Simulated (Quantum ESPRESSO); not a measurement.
# The (001) face of hcp Zr (6-atom slab): surface electronic structure, part 3 of 5

Wanted: the bands by layer, the work function or ionisation potential, and valence spectra of the (001) face of hcp Zr (6-atom slab).

Quantum ESPRESSO 7.5; DFT, PBEsol, plane waves, ultrasoft GBRV pseudopotentials, scalar-relativistic.

So far. Step 2 (The crystal that the slab is cut from): The run ends at a pressure of -3.27 GPa.

## (4) Self-consistent run

The self-consistent run comes first.

scf.in

```
&control
  calculation = 'scf'
  prefix = 'pes'
  outdir = './tmp'
  pseudo_dir = './pp'
  tprnfor = .true.
/
&system
  ibrav = 0
  nat = 6
  ntyp = 1
  ecutwfc = 40.0
  ecutrho = 200.0
  occupations = 'smearing'
  nbnd = 45
  smearing = 'fd'
  degauss = 0.00367
/
&electrons
  conv_thr = 3.6e-08
  mixing_beta = 0.3
  electron_maxstep = 120
  mixing_mode = 'local-TF'
/
ATOMIC_SPECIES
Zr 91.2240 zr_pbesol_v1.uspp.F.UPF
CELL_PARAMETERS angstrom
 3.232000070 0.000000000 0.000000000
 -1.616000040 2.798992860 0.000000000
 0.000000000 0.000000000 25.867500030
ATOMIC_POSITIONS crystal
Zr 0.333333330 0.666666670 0.740909470
Zr 0.666666670 0.333333330 0.649019880
Zr 0.333333330 0.666666670 0.549743890
Zr 0.666666670 0.333333330 0.450256110
Zr 0.333333330 0.666666670 0.350980120
Zr 0.666666670 0.333333330 0.259090530
K_POINTS automatic
12 12 1 0 0 0
```

On the command line:

```
OMP_NUM_THREADS=1 mpirun -n 4 pw.x -nk 4 -in scf.in > scf.out
```

Output:

```text
[banner, memory and clock lines left out]
Program PWSCF v.7.5 starts

          URL

     Message from routine setup:
     using ibrav=0 with symmetry is DISCOURAGED, use correct ibrav instead

     G-vector sticks info

     bravais-lattice index     =            0
     lattice parameter (alat)  =       6.1076  a.u.
     unit-cell volume          =    1579.1530 (a.u.)^3
     number of atoms/cell      =            6
     number of atomic types    =            1
     number of electrons       =        72.00
     number of Kohn-Sham states=           45
     kinetic-energy cutoff     =      40.0000  Ry
     charge density cutoff     =     200.0000  Ry
     scf convergence threshold =      3.6E-08
     mixing beta               =       0.3000
     number of iterations used =            8  local-TF  mixing
     Exchange-correlation= SLA  PW   PSX  PSC
                           (   1   4  10   8   0   0   0)

     celldm(1)=   6.107595  celldm(2)=   0.000000  celldm(3)=   0.000000
     celldm(4)=   0.000000  celldm(5)=   0.000000  celldm(6)=   0.000000

     crystal axes: (cart. coord. in units of alat)
               a(1) = (   1.000000   0.000000   0.000000 )
               a(2) = (  -0.500000   0.866025   0.000000 )
               a(3) = (   0.000000   0.000000   8.003558 )

     reciprocal axes: (cart. coord. in units 2 pi/alat)
               b(1) = (  1.000000  0.577351 -0.000000 )
               b(2) = (  0.000000  1.154701  0.000000 )
               b(3) = (  0.000000 -0.000000  0.124944 )

     PseudoPot. # 1 for Zr read from file:
     ./pp/zr_pbesol_v1.uspp.F.UPF
     Pseudo is Ultrasoft + core correction, Zval = 12.0
     Generated by new atomic code, or converted to UPF format
     Using radial grid of  887 points,  6 beta functions with:
                l(1) =   0
                l(2) =   0
                l(3) =   1
                l(4) =   1
                l(5) =   2
                l(6) =   2
     Q(r) pseudized with  6 coefficients,  rinner =    1.200   1.200   1.200
                                                       1.200   1.200

     atomic species   valence    mass     pseudopotential
     Zr               12.00    91.22400     Zr( 1.00)

     12 Sym. Ops., with inversion, found

   Cartesian axes

     site n.     atom                  positions (alat units)
         1        Zr     tau(   1) = (  -0.0000000   0.5773500   5.9299119  )
         2        Zr     tau(   2) = (   0.5000000   0.2886750   5.1944683  )
         3        Zr     tau(   3) = (  -0.0000000   0.5773500   4.3999071  )
         4        Zr     tau(   4) = (   0.5000000   0.2886750   3.6036509  )
         5        Zr     tau(   5) = (  -0.0000000   0.5773500   2.8090897  )
         6        Zr     tau(   6) = (   0.5000000   0.2886750   2.0736461  )

     number of k points=    19  Fermi-Dirac smearing, width (Ry)=  0.0037
                       cart. coord. in units 2pi/alat
        k(    1) = (   0.0000000   0.0000000   0.0000000), wk =   0.0138889
        k(    2) = (   0.0000000   0.0962251   0.0000000), wk =   0.0833333
        k(    3) = (   0.0000000   0.1924502   0.0000000), wk =   0.0833333
        k(    4) = (   0.0000000   0.2886753   0.0000000), wk =   0.0833333
        k(    5) = (   0.0000000   0.3849004   0.0000000), wk =   0.0833333
        k(    6) = (   0.0000000   0.4811254   0.0000000), wk =   0.0833333
        k(    7) = (   0.0000000  -0.5773505   0.0000000), wk =   0.0416667
        k(    8) = (   0.0833333   0.1443376   0.0000000), wk =   0.0833333
        k(    9) = (   0.0833333   0.2405627   0.0000000), wk =   0.1666667
        k(   10) = (   0.0833333   0.3367878   0.0000000), wk =   0.1666667
        k(   11) = (   0.0833333   0.4330129   0.0000000), wk =   0.1666667
        k(   12) = (   0.0833333   0.5292380   0.0000000), wk =   0.1666667
        k(   13) = (   0.1666667   0.2886753   0.0000000), wk =   0.0833333
        k(   14) = (   0.1666667   0.3849004   0.0000000), wk =   0.1666667
        k(   15) = (   0.1666667   0.4811254   0.0000000), wk =   0.1666667
        k(   16) = (   0.1666667   0.5773505   0.0000000), wk =   0.0833333
        k(   17) = (   0.2500000   0.4330129   0.0000000), wk =   0.0833333
        k(   18) = (   0.2500000   0.5292380   0.0000000), wk =   0.1666667
        k(   19) = (   0.3333333   0.5773505   0.0000000), wk =   0.0277778

     Dense  grid:    75443 G-vectors     FFT dimensions: (  27,  27, 225)

     Smooth grid:    54077 G-vectors     FFT dimensions: (  25,  25, 200)

     Check: negative core charge=   -0.000001

     Initial potential from superposition of free atoms

     starting charge      71.9882, renormalised to      72.0000

     negative rho (up, down):  3.590E-01 0.000E+00
     Starting wfcs are   78 randomized atomic wfcs

     per-process dynamical memory:    75.4 Mb

     Self-consistent Calculation

     iteration #  1     ecut=    40.00 Ry     beta= 0.30
     Davidson diagonalization with overlap
     ethr =  1.00E-02,  avg # of iterations =  2.0

     negative rho (up, down):  3.584E-01 0.000E+00

     total energy              =    -594.74083065 Ry
     estimated scf accuracy    <       4.90345714 Ry

     iteration #  2     ecut=    40.00 Ry     beta= 0.30
     Davidson diagonalization with overlap
     ethr =  6.81E-03,  avg # of iterations =  1.0

     negative rho (up, down):  3.584E-01 0.000E+00

     total energy              =    -594.58540719 Ry
     estimated scf accuracy    <       2.19413724 Ry

     iteration #  3     ecut=    40.00 Ry     beta= 0.30
     Davidson diagonalization with overlap
     ethr =  3.05E-03,  avg # of iterations =  1.3

     negative rho (up, down):  3.617E-01 0.000E+00

     total energy              =    -594.62578887 Ry
     estimated scf accuracy    <       0.34070763 Ry

     iteration #  4     ecut=    40.00 Ry     beta= 0.30
     Davidson diagonalization with overlap
     ethr =  4.73E-04,  avg # of iterations =  2.0

     negative rho (up, down):  3.617E-01 0.000E+00

     total energy              =    -594.69971122 Ry
     estimated scf accuracy    <       2.08869707 Ry

     iteration #  5     ecut=    40.00 Ry     beta= 0.30
     Davidson diagonalization with overlap
     ethr =  4.73E-04,  avg # of iterations =  1.0

     negative rho (up, down):  3.619E-01 0.000E+00

     total energy              =    -594.63791081 Ry
     estimated scf accuracy    <       2.09670048 Ry

     iteration #  6     ecut=    40.00 Ry     beta= 0.30
     Davidson diagonalization with overlap
     ethr =  4.73E-04,  avg # of iterations =  1.3

     negative rho (up, down):  3.630E-01 0.000E+00

[...]
Davidson diagonalization with overlap
     ethr =  2.55E-07,  avg # of iterations =  2.4

[...]
total energy              =    -594.64147032 Ry
     estimated scf accuracy    <       0.00001636 Ry

     iteration # 19     ecut=    40.00 Ry     beta= 0.30
     Davidson diagonalization with overlap
     ethr =  2.27E-08,  avg # of iterations =  4.2

     negative rho (up, down):  3.650E-01 0.000E+00

     total energy              =    -594.64147297 Ry
     estimated scf accuracy    <       0.00000416 Ry

     iteration # 20     ecut=    40.00 Ry     beta= 0.30
     Davidson diagonalization with overlap
     ethr =  5.78E-09,  avg # of iterations =  4.1

     negative rho (up, down):  3.651E-01 0.000E+00

     total energy              =    -594.64147465 Ry
     estimated scf accuracy    <       0.00002268 Ry

     iteration # 21     ecut=    40.00 Ry     beta= 0.30
     Davidson diagonalization with overlap
     ethr =  5.78E-09,  avg # of iterations =  2.2

     negative rho (up, down):  3.652E-01 0.000E+00

     total energy              =    -594.64147450 Ry
     estimated scf accuracy    <       0.00000479 Ry

     iteration # 22     ecut=    40.00 Ry     beta= 0.30
     Davidson diagonalization with overlap
     ethr =  5.78E-09,  avg # of iterations =  3.5

     negative rho (up, down):  3.652E-01 0.000E+00

     total energy              =    -594.64147517 Ry
     estimated scf accuracy    <       0.00000228 Ry

     iteration # 23     ecut=    40.00 Ry     beta= 0.30
     Davidson diagonalization with overlap
     ethr =  3.17E-09,  avg # of iterations =  1.4

     negative rho (up, down):  3.652E-01 0.000E+00

     total energy              =    -594.64147520 Ry
     estimated scf accuracy    <       0.00000062 Ry

     iteration # 24     ecut=    40.00 Ry     beta= 0.30
     Davidson diagonalization with overlap
     ethr =  8.63E-10,  avg # of iterations =  2.4

     negative rho (up, down):  3.652E-01 0.000E+00

     total energy              =    -594.64147522 Ry
     estimated scf accuracy    <       0.00000006 Ry

     iteration # 25     ecut=    40.00 Ry     beta= 0.30
     Davidson diagonalization with overlap
     ethr =  8.11E-11,  avg # of iterations =  3.9

     negative rho (up, down):  3.652E-01 0.000E+00

     End of self-consistent calculation

          k = 0.0000 0.0000 0.0000 (  6759 PWs)   bands (ev):

   -42.1191 -42.1190 -41.9334 -41.8598 -41.7260 -41.7214 -20.5638 -20.5147
   -20.2904 -19.9424 -19.7833 -19.7833 -19.7833 -19.7833 -19.6116 -19.6116
   -19.5995 -19.5448 -19.5448 -19.4862 -19.4345 -19.4344 -19.4294 -19.4294
     1.2731   1.7825   2.4879   3.1751   3.5556   3.6900   6.5423   6.6469
     7.1399   7.3033   7.3943   7.3943   7.3969   7.3970   7.5122   7.5122
     7.5504   7.5504   7.7191   7.8801   7.8801

          k = 0.0000 0.0962 0.0000 (  6729 PWs)   bands (ev):

   -42.1127 -42.1126 -41.9262 -41.8546 -41.7214 -41.7171 -20.5455 -20.5015
   -20.2860 -19.9620 -19.8414 -19.8255 -19.7958 -19.7956 -19.6541 -19.6341
   -19.6255 -19.5549 -19.5490 -19.4950 -19.4705 -19.4668 -19.4432 -19.4374
     1.4658   1.9697   2.6685   3.3585   3.7430   3.8707   6.4176   6.5132
     6.9338   6.9854   7.1361   7.2403   7.3111   7.5194   7.5559   7.6048
     7.6494   7.7026   7.7305   7.7646   7.9342

          k = 0.0000 0.1925 0.0000 (  6709 PWs)   bands (ev):

   -42.0952 -42.0952 -41.9064 -41.8407 -41.7088 -41.7054 -20.4957 -20.4671
   -20.2779 -20.0443 -19.9823 -19.9222 -19.8295 -19.8293 -19.7704 -19.7366
   -19.6626 -19.5972 -19.5828 -19.5686 -19.5351 -19.4998 -19.4673 -19.4593
     2.0034   2.4822   3.1486   3.8353   4.2335   4.3333   6.0315   6.0951
     6.4214   6.5273   6.6579   6.8986   6.9334   7.2746   7.5200   7.6524
     7.8181   7.8854   7.9233   7.9473   7.9789

          k = 0.0000 0.2887 0.0000 (  6721 PWs)   bands (ev):

   -42.0712 -42.0712 -41.8784 -41.8221 -41.6917 -41.6895 -20.4349 -20.4294
[...]
7.7336   7.8627   7.9371   7.9480   8.3079

          k = 0.0000 0.3849 0.0000 (  6742 PWs)   bands (ev):

[...]
7.7123   7.8293   7.8377   7.9906   8.4526

          k = 0.0000 0.4811 0.0000 (  6766 PWs)   bands (ev):

[...]
7.9486   8.1185   8.1972   8.3735   8.4452

          k = 0.0000-0.5774 0.0000 (  6756 PWs)   bands (ev):

[...]
8.1198   8.3086   8.4278   8.4805   8.7503

          k = 0.0833 0.1443 0.0000 (  6722 PWs)   bands (ev):

[...]
7.7882   7.8101   7.8576   7.9596   7.9872

          k = 0.0833 0.2406 0.0000 (  6705 PWs)   bands (ev):

[...]
7.7864   7.8059   8.0385   8.1548   8.2162

          k = 0.0833 0.3368 0.0000 (  6744 PWs)   bands (ev):

[...]
7.6777   7.7786   7.9330   7.9896   8.3797

          k = 0.0833 0.4330 0.0000 (  6754 PWs)   bands (ev):

[...]
7.7172   7.8488   7.9079   7.9965   8.4493

          k = 0.0833 0.5292 0.0000 (  6757 PWs)   bands (ev):

[...]
8.0022   8.2069   8.2634   8.3176   8.6687

          k = 0.1667 0.2887 0.0000 (  6728 PWs)   bands (ev):

[...]
7.6444   7.6557   8.0642   8.1846   8.3080

          k = 0.1667 0.3849 0.0000 (  6747 PWs)   bands (ev):

[...]
7.5552   7.7480   7.7973   7.8899   8.2288

          k = 0.1667 0.4811 0.0000 (  6764 PWs)   bands (ev):

[...]
7.5009   7.6774   7.7124   8.2054   8.4832

          k = 0.1667 0.5774 0.0000 (  6760 PWs)   bands (ev):

[...]
7.5141   7.8285   7.9048   8.4343   8.6992

          k = 0.2500 0.4330 0.0000 (  6762 PWs)   bands (ev):

[...]
7.2252   7.4722   7.6015   8.0833   8.3004

          k = 0.2500 0.5292 0.0000 (  6776 PWs)   bands (ev):

[...]
-19.9492 -19.9103 -19.8319 -19.7886 -19.6954 -19.6695 -19.6199 -19.6002
     4.6486   4.6788   4.8047   5.0308   5.1569   5.2853   5.4268   5.6162
     5.6799   5.9673   6.0701   6.5174   6.6000   6.8577   6.8875   7.0638
     7.1403   7.3031   7.3655   8.4528   8.6219

          k = 0.3333 0.5774 0.0000 (  6816 PWs)   bands (ev):

   -42.0107 -42.0107 -41.7910 -41.7910 -41.6496 -41.6496 -20.3641 -20.3641
   -20.3325 -20.3325 -20.3030 -20.3006 -20.1660 -20.1660 -20.1451 -20.0104
   -19.9209 -19.9209 -19.8622 -19.8360 -19.6982 -19.6982 -19.6114 -19.6114
     4.6991   4.9224   5.2746   5.2746   5.2877   5.3674   5.3674   5.5623
     5.6314   5.8968   5.8968   6.7832   6.7832   6.8712   6.8802   6.8930
     6.8931   7.0768   7.0768   8.5849   8.7283

     the Fermi energy is     6.7480 ev

!    total energy              =    -594.64147522 Ry
     estimated scf accuracy    <          3.3E-09 Ry
     smearing contrib. (-TS)   =      -0.00400433 Ry
     internal energy E=F+TS    =    -594.63747089 Ry

     The total energy is F=E-TS. E is the sum of the following terms:
     one-electron contribution =   -3027.40600779 Ry
     hartree contribution      =    1521.95695689 Ry
     xc contribution           =    -105.80764198 Ry
     ewald contribution        =    1016.61922199 Ry

     convergence has been achieved in  25 iterations

     negative rho (up, down):  3.652E-01 0.000E+00

     Forces acting on atoms (cartesian axes, Ry/au):

     atom    1 type  1   force =     0.00000000    0.00000000   -0.00003869
     atom    2 type  1   force =    -0.00000000   -0.00000000    0.00008212
     atom    3 type  1   force =     0.00000000    0.00000000   -0.00547043
     atom    4 type  1   force =     0.00000000    0.00000000    0.00547043
     atom    5 type  1   force =     0.00000000   -0.00000000   -0.00008212
     atom    6 type  1   force =    -0.00000000    0.00000000    0.00003869

     Total force =     0.007737     Total SCF correction =     0.000159

     XML data file, charge density, pseudopotentials, collected wavefunctions

                                        0.00s GPU  (     428 calls)
```

Run time: 2.7 min. Hardware: 4 MPI ranks of AMD EPYC (Zen 3), shared host.

## (5) Planar potential and vacuum level

pp.x writes the bare plus Hartree potential and average.x takes its planar mean, whose flat part in the vacuum is the vacuum level.

pp.in

```
&inputpp
  prefix = 'pes'
  outdir = './tmp'
  filplot = 'v.dat'
  plot_num = 11
/
```

average.in

```
1
v.dat
1.0
400
3
3.779
```

On the command line:

```
OMP_NUM_THREADS=1 pp.x -in pp.in > pp.out
OMP_NUM_THREADS=1 average.x < average.in > average.out
```

Output:

```text
[banner, memory and clock lines left out]
Program POST-PROC v.7.5 starts

          URL

     ./tmp/pes.save/

     IMPORTANT: XC functional enforced from input :
     Exchange-correlation= PBESOL
                           (   1   4  10   8   0   0   0)
     Any further DFT definition will be discarded
     Please, verify this is what you really want

     G-vector sticks info

     Check: negative core charge=   -0.000001

     negative rho (up, down):  3.652E-01 0.000E+00

     Calling punch_plot, plot_num =  11
     Writing data to file  v.dat
     Message from routine chdens:
     namelist plot not found or invalid, exiting
```

Elapsed: 5.5 s, on 1 MPI rank.

This step gave:

| Quantity | Value |
| --- | --- |
| work function, upper face | 4.254 eV |
| work function, lower face | 4.254 eV |

From the Fermi level. Table of planar mean, electrostatic potential by z:

z (Å), planar mean, electrostatic potential (eV) and a bar from the least value:
```
      0.0        4.3 ##############################
      0.5        4.3 ##############################
      1.0        4.3 ##############################
      1.5        4.3 ##############################
      2.0        4.3 ##############################
      2.5        4.2 ##############################
      3.0        4.2 ##############################
      3.5        4.2 ##############################
      4.0        4.1 ##############################
      4.5        3.7 #############################
      5.0        2.8 #############################
      5.5        0.2 ##########################
      6.0       -7.2 ###################
      6.5      -23.9 ##
      7.0      -20.8 #####
      7.5       -4.5 #####################
      8.0       -1.4 ########################
      8.5      -10.4 ###############
      9.0      -25.9 
      9.5      -16.4 #########
     10.0       -2.4 #######################
     10.5       -0.5 #########################
     11.0       -8.3 ##################
     11.5      -24.9 #
     12.0      -18.9 #######
     12.5       -3.5 ######################
     13.0       -0.4 #########################
     13.5       -6.3 ####################
     14.0      -23.2 ###
     14.5      -21.4 ####
     15.0       -4.8 #####################
     15.5       -0.3 ##########################
     16.0       -4.6 #####################
     16.5      -21.1 #####
     17.0      -23.3 ###
     17.5       -6.4 ###################
     18.0       -1.2 #########################
     18.5       -7.8 ##################
     19.0      -24.6 #
     19.5      -19.9 ######
     20.0       -4.2 ######################
     20.5        1.2 ###########################
     21.0        3.1 #############################
     21.5        3.9 ##############################
     22.0        4.1 ##############################
     22.5        4.2 ##############################
     23.0        4.2 ##############################
     23.5        4.2 ##############################
     24.0        4.3 ##############################
     24.5        4.3 ##############################
     25.0        4.3 ##############################
     25.5        4.3 ##############################
```

(Part 3 of 5 ends here.)

[Logs are printed without paths, hosts, clocks, repeated set-up lines and the standing remarks that a program may print on its own settings, such as how far it seeks lower states.]

[Hosts, paths, dates, database ids (printed as entryN), source tags and the programs' standing remarks are cut or masked in the printed files.]

[Maps of the electrostatic potential energy from the unnamed code leave out the sawtooth potential of an applied field or a dipole correction, so their vacuum need not be flat; work functions include it.]
